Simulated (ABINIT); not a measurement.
# A GW run on TaAgO3 (Pm-3m) in ABINIT, with inputs changed, part 3 of 3

A base run on TaAgO3 (Pm-3m), then changed inputs.

ABINIT 10.8.3.22 (patched build); PBEsol and many-body steps on it, plane waves. Known limits of the many-body steps: not at the basis limit; d shell near the gap, gap tends to lie low; no spin-orbit coupling; coarse k mesh.

So far. Step 4 (Broadening of the poles): Against G0W0 in ABINIT (2×2×2 mesh, 46 bands, screening to 87.1 eV, Godby-Needs plasmon pole), the gap moves by −0.001 eV. Step 5 (No symmetry in the self-energy): Against G0W0 in ABINIT (2×2×2 mesh, 46 bands, screening to 87.1 eV, Godby-Needs plasmon pole), the gap moves by +0.000 eV.

## 10. A keyword of another program

Level of this step: G0W0 on PBEsol, plane waves, norm-conserving pseudopotentials (ABINIT).

The input, run.abi:

```
acell 3*1.0 Angstrom
rprim 
  3.999370000000 0.000000000000 0.000000000000
  0.000000000000 3.999370000000 0.000000000000
  0.000000000000 0.000000000000 3.999370000000
ntypat 3
znucl 73 47 8
natom 5
typat 1 2 3 3 3
xred 
  0.000000000000 0.000000000000 0.000000000000
  0.500000000000 0.500000000000 0.500000000000
  0.000000000000 0.000000000000 0.500000000000
  0.000000000000 0.500000000000 0.000000000000
  0.500000000000 0.000000000000 0.000000000000
pp_dirpath "pseudos"
pseudos "Ta.upf, Ag.upf, O.upf"
ecut 37
ngkpt 2 2 2
nshiftk 1
shiftk 0 0 0
kptopt 1
chksymbreak 0
istwfk *1
occopt 1
irdwfk 1
optdriver 4
nband 46
gwcalctyp 0
ecutsigx 37
symsigma 1
nkptgw 3
kptgw 
  0.5000000000 0.5000000000 0.0000000000
  0.0000000000 0.0000000000 0.0000000000
  0.5000000000 0.0000000000 0.0000000000
bdgw 
  23 27
  23 29
  24 28
ecuteps 3.2
irdscr 1
ppmodel 1
nomega 100
indata_prefix "in"
outdata_prefix "out"
tmpdata_prefix "tmp"
```

Started as:

```sh
$ abinit run.abi > log
```

The log of the run:

```text
.Version 10.8.3.22 of ABINIT. v10.8.2 released Aug 2026.

 Symmetries : space group Pm -3 m (#221); Bravais cP (primitive cubic)
================================================================================
 Values of the parameters that define the memory need of the present run
     intxc =       0    ionmov =       0      iscf =       7    lmnmax =       8
     lnmax =       8     mgfft =      45  mpssoang =       4    mqgrid =    3001
     natom =       5  nloc_mem =       1    nspden =       1   nspinor =       1
    nsppol =       1      nsym =      48    n1xccc =    2501    ntypat =       3
    occopt =       1   xclevel =       2
-    mband =          46        mffmem =           1         mkmem =           4
       mpw =        4697          nfft =       91125          nkpt =           4
================================================================================
  Rough estimation (10% accuracy) of disk space for files :
================================================================================

--------------------------------------------------------------------------------
------------- Echo of variables that govern the present computation ------------
--------------------------------------------------------------------------------
 -outvars: echo values of preprocessed input variables --------
            acell      1.8897261259E+00  1.8897261259E+00  1.8897261259E+00 Bohr

             bdgw          23      27      23      29      24      28
      chksymbreak           0
             ecut      3.70000000E+01 Hartree
          ecuteps      3.20000000E+00 Hartree
         ecutsigx      3.70000000E+01 Hartree
          ecutwfn      3.70000000E+01 Hartree
-          fftalg         112
           irdscr           1
           irdwfk           1

[...]
P           mkmem           4
            natom           5
            nband          46
            ngfft          45      45      45
             nkpt           4
           nkptgw           3
           npweps         123
          npwsigx        4697
           npwwfn        4697
             nsym          48
           ntypat           3
              occ      2.000000  2.000000  2.000000  2.000000  2.000000  2.000000
                       2.000000  2.000000  2.000000  2.000000  2.000000  2.000000
                       2.000000  2.000000  2.000000  2.000000  2.000000  2.000000
                       2.000000  2.000000  2.000000  2.000000  2.000000  2.000000
                       2.000000  0.000000  0.000000  0.000000  0.000000  0.000000
                       0.000000  0.000000  0.000000  0.000000  0.000000  0.000000
                       0.000000  0.000000  0.000000  0.000000  0.000000  0.000000
                       0.000000  0.000000  0.000000  0.000000
        optdriver           4
            rprim      3.9993700000E+00  0.0000000000E+00  0.0000000000E+00
[...]
spgroup         221

             xred      0.0000000000E+00  0.0000000000E+00  0.0000000000E+00
[...]
0.0000000000E+00  5.0000000000E-01  0.0000000000E+00
                       5.0000000000E-01  0.0000000000E+00  0.0000000000E+00
            znucl       73.00000   47.00000    8.00000

================================================================================

 chkinp: Checking input parameters for consistency.

--- !ERROR
message: |
    Found token: `NOMEGA` in the input file.
    This name is not one of the registered input variable names (see
    Action: check your input file. Perhaps you mistyped the input variable,
    or specified "img", although this was not permitted for this input variable.

--- from the log ---
Found token: `NOMEGA` in the input file.
    This name is not one of the registered input variable names (see
    Action: check your input file. Perhaps you mistyped the input variable,
    or specified "img", although this was not permitted for this input variable.
```

Wall time 0.28 s (1 MPI rank of Arm Neoverse V1, shared host); peak memory 0.05 GiB.

The run stopped with an error after 0.28 s.

The program's words: Found token: `NOMEGA` in the input file. This name is not one of the registered input variable names (see Action: check your input file. Perhaps you mistyped the input variable, or specified "img", although this was not permitted for this input variable.

The fault put into this input: a keyword of another program.

## 11. The runs together

Times are wall times on 1 MPI rank of Arm Neoverse V1, shared host, good to a factor of about two. A run's time includes the screening step that it read.

| run | mesh | bands | screening cutoff (eV) | DFT gap (eV) | gap on the mesh (eV) | direct (eV) | ε∞ used | time |
| --- | --- | --- | --- | --- | --- | --- | --- | --- |
| base | 2×2×2 | 46 | 87.1 | 1.588 | 2.589 | 3.701 | 11.62 | 22 s |
| broadening of the poles | 2×2×2 | 46 | 87.1 | 1.588 | 2.588 | 3.701 | 11.62 | 22 s |
| no symmetry in the self-energy | 2×2×2 | 46 | 87.1 | 1.588 | 2.589 | 3.700 | 11.62 | 26 s |
| fewer bands in the self-energy | 2×2×2 | 31 | 87.1 | 1.588 | 2.997 | 3.880 | 11.62 | 21 s |
| exchange cutoff | 2×2×2 | 46 | 87.1 | 1.588 | 2.592 | 3.703 | 11.62 | 24 s |
| smaller part of the screening matrix | 2×2×2 | 46 | 21.8 | 1.588 | 3.398 | 4.505 | 11.62 | 20 s |

## 12. Summary of results

| Quantity | Value |
| --- | --- |
| base | 2.589 eV |
| broadening of the poles | 2.588 eV |
| no symmetry in the self-energy | 2.589 eV |
| fewer bands in the self-energy | 2.997 eV |
| exchange cutoff | 2.592 eV |
| smaller part of the screening matrix | 3.398 eV |
| known limits | not at the basis limit; d shell near the gap, gap tends to lie low; no spin-orbit coupling; coarse k mesh |

What this shows: Broadening of the poles: no change against base (keys changed: zcut). No symmetry in the self-energy: no change against base (keys changed: symsigma). Fewer bands in the self-energy: +0.408 eV against base (keys changed: nband). Exchange cutoff: +0.003 eV against base (keys changed: ecutsigx). Smaller part of the screening matrix: +0.809 eV against base (keys changed: ecuteps). Bands and cutoff are finite, so the gap is not at the basis limit. The miss can reach some tenths of an eV and take either sign; the mesh is an error of its own. In the G0W0 runs levels were corrected at 3 k points alone, so a gap called «on the mesh» is the least over those, and an edge elsewhere would be missed. The 2×2×2 mesh is coarse for this cell, which bears on the long-range parts of exchange and screening. This is the ideal cubic cell; many perovskites, halides above all, are cubic only on average, and local tilts or off-centring can widen the gap. A d shell, filled or nearly so, lies near the gap. One-shot GW converges very slowly in bands there, not always from below, and on a semilocal start the gap tends to come out low; starts rich in exact exchange can overshoot instead. The many-body steps are scalar-relativistic: spin-orbit coupling is not in them.

[Paths, hosts, dates, memory and timing lines, banners, echoed tables and standing remarks are left out of the program output.]

[Logs are printed without paths, hosts, clocks, repeated set-up lines and the standing remarks that a program may print on its own settings, such as how far it seeks lower states.]

[Runs of the session that timed out or met a known fault of the program may be left out.]

[Hosts, paths, dates, database ids (printed as entryN), source tags and the programs' standing remarks are cut or masked in the printed files.]

[G0W0 gaps are taken among the corrected bands and points alone; a level outside them can change the order at an edge.]

[Where the unnamed code stands beside ABINIT at settings called matched, ABINIT's density can come from a denser mesh and the files from another edition; pairs whose starting gaps differed by over 0.03 eV were left out, so agreement reads better than it is.]
